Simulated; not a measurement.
# ZnS (F-43m): Cu_i (void), q = +2, part 2 of 2

How does the lattice of ZnS (F-43m) respond to Cu_i (void) at charge +2, and which states lie at the filling edge? The model is a cell of 54 host atoms with 1 Cu put in.

Plane-wave PAW DFT, r2SCAN; relaxation and single points of a defect supercell at fixed charge in a uniform background.

So far: Starting point; Relaxing the atoms, r2SCAN.

## Step 2: Relaxing the atoms, r2SCAN (continued)

Level of this step: plane-wave PAW DFT, r2SCAN; relaxation of all atoms of a defect supercell at fixed charge in a uniform background; PAW set soft_1.

The steps of the relaxation:

| step | energy less that of the first step (eV) | largest force component (eV/Å) |
| --- | --- | --- |
| 1 | 0.0000 | 1.6144 |
| 2 | -0.8007 | 0.9383 |
| 3 | -1.1590 | 0.0787 |
| 4 | -1.1648 | 0.0403 |
| 5 | -1.1677 | 0.0260 |
| 6 | -1.1691 | 0.0169 |
| 7 | -1.1695 | 0.0188 |

The atoms that moved most (Å, from the sites as typed, ahead of the random displacement, the mean shift of all atoms taken out):

| atom | dx | dy | dz | length |
| --- | --- | --- | --- | --- |
| Zn35 | -0.086 | 0.131 | 0.103 | 0.187 |
| Zn17 | -0.072 | -0.127 | -0.094 | 0.174 |
| Zn13 | 0.071 | 0.116 | -0.102 | 0.170 |
| Zn5 | 0.063 | -0.136 | 0.077 | 0.169 |
| S28 | -0.043 | 0.057 | 0.048 | 0.086 |
| S10 | 0.073 | 0.005 | 0.005 | 0.073 |
| S44 | 0.036 | 0.051 | -0.036 | 0.072 |
| S46 | -0.040 | -0.043 | -0.040 | 0.071 |

The largest force component ends at 0.0188 eV/Å, within the tolerance of 0.02 eV/Å. The energy fell by 1.17 eV, counted from the randomly displaced start.

Neighbours of Cu55 at the end:

| atom | distance (Å) |
| --- | --- |
| Zn35 | 2.487 |
| Zn13 | 2.502 |
| Zn5 | 2.508 |
| Zn17 | 2.521 |
| S10 | 2.611 |
| S54 | 2.640 |
| S16 | 2.646 |
| S48 | 2.677 |
| S12 | 2.692 |

## Step 3: Single point on the relaxed structure

Defect states can disperse in a cell of this size, so the energy is taken again at a 2×2×2 shifted mesh, on the relaxed structure. This run also reports how far each state near the gap is spread, and the spin density at the nuclei.

The sampling is now a 2×2×2 shifted mesh.

Input file qp2_M1.point/input.yaml:

```yaml
crystal:
  checkpoint: "../qp2_M1.relax.run"
  host: checkpoint
total_charge: 2
basis:
  ecutwfc: 500
  xc_grid: 2
hamiltonian:
  xc: r2scan
  pseudopotentials: { kind: paw, paw: { folder: soft_1 } }
kpoints:
  mp_grid: { grid: [2, 2, 2], shift: [0.5, 0.5, 0.5] }
magnetization:
  spin_polarized: true
  initial_magnetization: 1
  spin_locking: { lock_magnetization: hard }
scf:
  occupations: { method: fermi_dirac, width: 0.01 }
  max_iter: 60
output:
  forces: true
  eigenvalues: true
  charged_corrections:
    epsilon: 6.09
    static_epsilon: 9.21
    defect_position: [0.083333, 0.75, 0.75]
  eigenstates: { localisation: true }
  populations: true
  efg: {}
checkpoint:
  read: "../qp2_M1.relax.run"
  write: "../qp2_M1.point.run"
  compress: false
  write_wavefunctions: false
  write_every: 100000
```

On the command line:

```sh
> dft run input.yaml --threads 4 --pin off --max-ram 15073MiB --backend cpu --events-out ev --progress --plain --runs-dir out
```

Numbers of over 12 decimals in the logs are rounded to 6 here.

What it wrote:

```text
[...]
crystal.checkpoint: the structure is that of <dir>, a `relax` run, at its step 7: its result, under r2scan at a charge of 2 e; 55 atoms read, 0 with a starting moment; crystal.structure_sha256 for this input is
[...]
Crystal: 55 atoms, lattice volume = 1057.178 Å³
Basis set: ecut = 500 eV, 26813 PW (Γ), exchange–correlation on 180×180×180 points (8 copies of the dense FFT grid, shifted against one another)
Bands: 307, of which v1, the nominal top of the filled ones, is band 252 counted from 1 (251 counted from 0)
Symmetry: 1 space group operations
[...]
k-points: 4 of 8 (time reversal used)
[...]
Stability of the state it starts from, as read at its close in the collinear treatment: not read, because the mixer in use, unlike msr1, does not test its closes by its own steps (another_mixer); its run was given moments
Starting moments: Σ|m| = 1 μB on 55 of 55 sites; this step starts from the density that it was given
[...]
SCF iter  14: F=-120945.440380 eV  HF=-120945.440380 eV  |F-HF|=6.11e-10  |Δ(HF+E_count)|=   1.00e-8  Δρ=4.05e-7 (↑3.35e-7 ↓4.05e-7)  dr2=4.78e-9  dr2_τ=2.08e-11  dr2_m=7.24e-11  M=1.000 μB ∫|m|=1.130 μB  ethr=6.40e-12  ⟨swp⟩=3.0  Hψ=6457  notcnv=0
SCF 1 converged in 14 iterations: F = -120945.440380 eV  dr2 = 4.78e-9
[...]
this state was not tested for a lower state beside it, because the mixer in use, unlike msr1, does not test its closes by its own steps (another_mixer; see scf.mixing.algorithm and scf.lower_state_search)
SCF converged after 14 iterations
Magnetization: 1.0000 μB (252.0000 up, 251.0000 down)
Absolute magnetization: 1.1345 μB (∫|ρ↑−ρ↓|, with the PAW one-centre terms)
[...]
Per-site moments (μB) at R_I (Å): [(0.00498907, 0.960179), (0.019600, 0.957340), (0.00341867, 0.958568), [... 52 left out ...]
Free energy (F): -120945.440380 eV
[...]
Internal energy: -120945.437512 eV  (E = F + TS)
E sigma→0 (E₀):  -120945.438946 eV
Entropy (-TS):   -0.002868 eV (-0.052 meV/atom)
Fermi energy:    5.704903 (↑ 7.183779, ↓ 5.699702) eV
[...]
--- Forces (eV/Å), atoms counted from 1 ---
  atom   1  Zn     0.01652056     0.07080486     0.03482333
  atom   2  S     -0.01376558    -0.05357432    -0.01369482
  [... 2 atoms left out ...]
  atom   5  Zn     0.02429068     0.00809607     0.03943025
  [... 4 atoms left out ...]
  atom  10  S     -0.02790194    -0.01286444    -0.00551372
  [... 1 atom left out ...]
  atom  12  S     -0.04597565    -0.08682322    -0.06759456
  atom  13  Zn     0.03567068     0.05591544    -0.01390979
  [... 2 atoms left out ...]
  atom  16  S     -0.03318121    -0.08839409    -0.02443359
  atom  17  Zn    -0.01468270    -0.01379274    -0.01954630
  [... 17 atoms left out ...]
  atom  35  Zn    -0.02450157     0.06390328     0.05202047
  [... 12 atoms left out ...]
  atom  48  S     -0.00394535     0.01631670    -0.02487910
  [... 5 atoms left out ...]
  atom  54  S      0.00283703    -0.06907916    -0.03902810
  atom  55  Cu     0.00534742    -0.00743350    -0.00401109
  max |Σ_I F_I| component: 4.85e-4 eV/Å
--- PAW observables at the nuclei: V_zz in 10²¹ V/m², potentials from the cell's mean, atoms counted from 1 ---
  [... 8 lines on atoms farther from the defect left out ...]
  atom   5  Zn V_zz =    -4.854854   η = 0.3325   by run symmetry: allowed
            electrostatic potential = -3942.268280 V   contact ρ = 169879.447872 e/Å³   contact ρ_s (e/Å³): all electrons -0.101470, valence -0.098975
  [... 8 lines on atoms farther from the defect left out ...]
  atom  10  S  V_zz =    +4.539356   η = 0.3539   by run symmetry: allowed
[...]
atom  12  S  V_zz =    +3.161069   η = 0.5645   by run symmetry: allowed
[...]
atom  13  Zn V_zz =    -4.848214   η = 0.1692   by run symmetry: allowed
[...]
atom  16  S  V_zz =    +3.879693   η = 0.4909   by run symmetry: allowed
[...]
atom  17  Zn V_zz =    -4.945893   η = 0.2555   by run symmetry: allowed
[...]
atom  35  Zn V_zz =    -5.034908   η = 0.1036   by run symmetry: allowed
[...]
atom  48  S  V_zz =    +3.628361   η = 0.4437   by run symmetry: allowed
[...]
atom  54  S  V_zz =    +4.536950   η = 0.4097   by run symmetry: allowed
[...]
atom  55  Cu V_zz =    +2.247363   η = 0.6823   by run symmetry: allowed
[...]
--- Charged-cell corrections in eV (Makov–Payne, q = +2.000 e, ε = 6.090 of the electrons, 9.210 with the ions) ---
[...]
E_corr1          = +1.340772  (monopole, q²α_M/2εL)
  F Makov-Payne    = n/a  (the rows are of the electrons' constant alone; dft place-levels tells what screens the charge)
[...]
--- Band table (eV; the first three rows and the last of 8) ---
[...]
[... further k-points left out ...]
--- Löwdin populations: 55 sites ---
  site symbol       q [e]    m [muB]
     0     Zn     10.6686     0.0009
     1      S      7.0972     0.0301
  [... 2 atoms left out ...]
     4     Zn     10.6753     0.0002
  [... 4 atoms left out ...]
     9      S      7.0567     0.0605
  [... 1 atom left out ...]
    11      S      7.0766     0.0318
    12     Zn     10.6746     0.0001
  [... 2 atoms left out ...]
    15      S      7.0672     0.0452
    16     Zn     10.6742     0.0003
  [... 17 atoms left out ...]
    34     Zn     10.6744     0.0001
  [... 12 atoms left out ...]
    47      S      7.0682     0.0447
  [... 5 atoms left out ...]
    53      S      7.0585     0.0600
    54     Cu     18.4021     0.1216
  spilling = 0.010210 (of n_electrons = 503.000000)
```

Elapsed: 8.5 min, on 4 threads of Arm Neoverse V1, shared host; peak memory 8.4 GiB.

Under r2SCAN at a 2×2×2 shifted mesh the largest force component on this structure is 0.09 eV/Å.

States next to the filling edge at the first k-point, on the run's own zero (eigenstates.tsv). The participation number counts the atoms that a state is spread over, of 55; bands count from 0.

| spin | band | energy (eV) | occupation | participation | largest share on | share |
| --- | --- | --- | --- | --- | --- | --- |
| down | 244 | 5.138 | 1.00 | 35.0 | S42 | 0.04 |
| down | 245 | 5.241 | 1.00 | 40.0 | S20 | 0.06 |
| down | 246 | 5.290 | 1.00 | 39.8 | Cu55 | 0.05 |
| down | 247 | 5.304 | 1.00 | 41.0 | S36 | 0.05 |
| down | 248 | 5.534 | 1.00 | 8.6 | Cu55 | 0.30 |
| down | 249 | 5.623 | 1.00 | 9.1 | Cu55 | 0.30 |
| down | 250 | 5.751 | 0.01 | 40.7 | S20 | 0.04 |
| down | 251 | 5.773 | 0.00 | 35.7 | Cu55 | 0.08 |
| down | 252 | 8.668 | 0.00 | 25.3 | Cu55 | 0.15 |
| down | 253 | 9.334 | 0.00 | 26.4 | Cu55 | 0.14 |
| down | 254 | 9.555 | 0.00 | 41.3 | Zn25 | 0.04 |
| up | 246 | 5.241 | 1.00 | 36.5 | Cu55 | 0.07 |
| up | 247 | 5.246 | 1.00 | 36.7 | Cu55 | 0.07 |
| up | 248 | 5.416 | 1.00 | 13.2 | Cu55 | 0.22 |
| up | 249 | 5.433 | 1.00 | 11.9 | Cu55 | 0.24 |
| up | 250 | 5.705 | 1.00 | 40.3 | S20 | 0.04 |
| up | 251 | 5.710 | 1.00 | 40.0 | S20 | 0.04 |
| up | 252 | 8.653 | 0.00 | 24.7 | Cu55 | 0.15 |
| up | 253 | 9.323 | 0.00 | 26.3 | Cu55 | 0.14 |
| up | 254 | 9.553 | 0.00 | 41.3 | Zn25 | 0.04 |
| up | 255 | 9.811 | 0.00 | 40.7 | Zn17 | 0.05 |
| up | 256 | 9.901 | 0.00 | 32.2 | Zn5 | 0.07 |

Valence electrons by atom (Löwdin), nearest atoms first, with the excess over far atoms of the same element, which can also hold differences between inequivalent host sites (the log counts sites from 0):

| atom | distance from the centre (Å) | electrons | excess |
| --- | --- | --- | --- |
| Cu55 | 0.04 | 18.402 | - |
| Zn17 | 2.50 | 10.674 | 0.009 |
| Zn5 | 2.50 | 10.675 | 0.010 |
| Zn13 | 2.50 | 10.675 | 0.010 |
| Zn35 | 2.52 | 10.674 | 0.010 |
| S10 | 2.62 | 7.057 | -0.038 |
| S54 | 2.63 | 7.059 | -0.037 |
| S48 | 2.66 | 7.068 | -0.027 |

The largest moments in the atoms' spheres: Cu55 0.14, S10 0.04, S54 0.04, S48 0.03, S16 0.03, S34 0.02 μB.

Contact couplings A = (2/3) μ0 ge μB gN μN ρs / (2S h), for each element's most abundant magnetic isotope:

| atom | isotope | distance from the centre (Å) | contact spin density (e/Å³) | A (MHz) |
| --- | --- | --- | --- | --- |
| Cu55 | 63Cu | 0.04 | -0.328 | -57.7 |
| S54 | 33S | 2.63 | 0.139 | 7.1 |
| S10 | 33S | 2.62 | 0.137 | 7.0 |
| Zn1 | 67Zn | 4.46 | -0.139 | -5.8 |
| Zn23 | 67Zn | 4.48 | -0.137 | -5.7 |
| Zn31 | 67Zn | 4.51 | -0.134 | -5.6 |
| Zn39 | 67Zn | 7.00 | -0.134 | -5.6 |
| Zn37 | 67Zn | 4.47 | -0.133 | -5.5 |
| Zn43 | 67Zn | 7.00 | -0.131 | -5.5 |
| Zn21 | 67Zn | 4.48 | -0.129 | -5.4 |

From the caveats of place-levels on the r2SCAN run of this state at a 2×2×2 shifted mesh, each cut to its opening words:

- charge +2 (1 μB): it parts from the run at its places by a charge that spreads by about 2.5 Å along one vector (1.6 Å or more is wide), by its potential at epsilon 6.09, taken [...]
- charge +2 (1 μB): a band-filling correction moves a carrier to the host's band edge, which changes its energy by -0.541 eV
- charge +2 (1 μB): its moments are held at its close (magnetization.spin_locking), by a field of 0.005 eV a Bohr magneton, and its energy and levels are of the state that this [...]
- charge +2 (1 μB): flagged: stability check not made

## Step 4: Results

- charge: +2
- total moment: 1.00 μB, locked in the input
- energy gained in the first finished relaxation of this state as set up: 1.17 eV, from the start as set up
- largest displacement from the places given at the start: 0.19 Å
- neighbours of Cu55: Zn 2.49, Zn 2.50, Zn 2.51, Zn 2.52, S 2.61, S 2.64, S 2.65, S 2.68, S 2.69 Å
- states at the filling edge: filled in part
- largest moment in an atom's sphere: 0.14 μB on Cu55

What this shows: At charge +2 the cell relaxes by 1.17 eV from its start (a figure that depends in part on that start) in its first finished relaxation; after the last one (r2SCAN) atoms stand up to 0.19 Å from the places given at the start. place-levels (r2SCAN) holds charge +2 at 1 μB, and puts (+2/+1) at -0.46 eV (with band filling) above the valence top, with a gap of 2.70 eV. The energy fell by 1.170 eV from the randomly displaced start; against the sites as typed, Zn35 ends farthest off, by 0.19 Å, once the mean shift is taken out. Against a neutral run at the same places, place-levels reads the difference in charge as wide (2.47 Å where it is widest against the cell, wide from 1.62 Å); the carrier so read can be that of either run. Under r2SCAN at a 2×2×2 shifted mesh, some levels at the filling edge are filled in part, under a smearing of 0.01 eV. Under r2SCAN at a 2×2×2 shifted mesh, the place-levels run that reads this state adds a band-filling term of -0.54 eV, which it does where it finds carriers beyond a band edge of the host. Under r2SCAN the spin or a carrier reads as spread out; as far as it is, those hyperfine couplings shrink as the cell grows and aren't those of a centre alone. What this leaves open: r2SCAN makes the gap too small and tends to spread out bound carriers.

[Logs are printed without paths, hosts, clocks, repeated set-up lines and the standing remarks that a program may print on its own settings, such as how far it seeks lower states.]

[Hosts, paths, dates, database ids (printed as entryN), source tags and the programs' standing remarks are cut or masked in the printed files.]

[A defect's name tells the site on which it was built; relaxed atoms can leave that site.]

[For some hosts the program warned that the k-mesh of the response run may be too coarse for force constants and the static dielectric constant; such warnings are not shown here.]
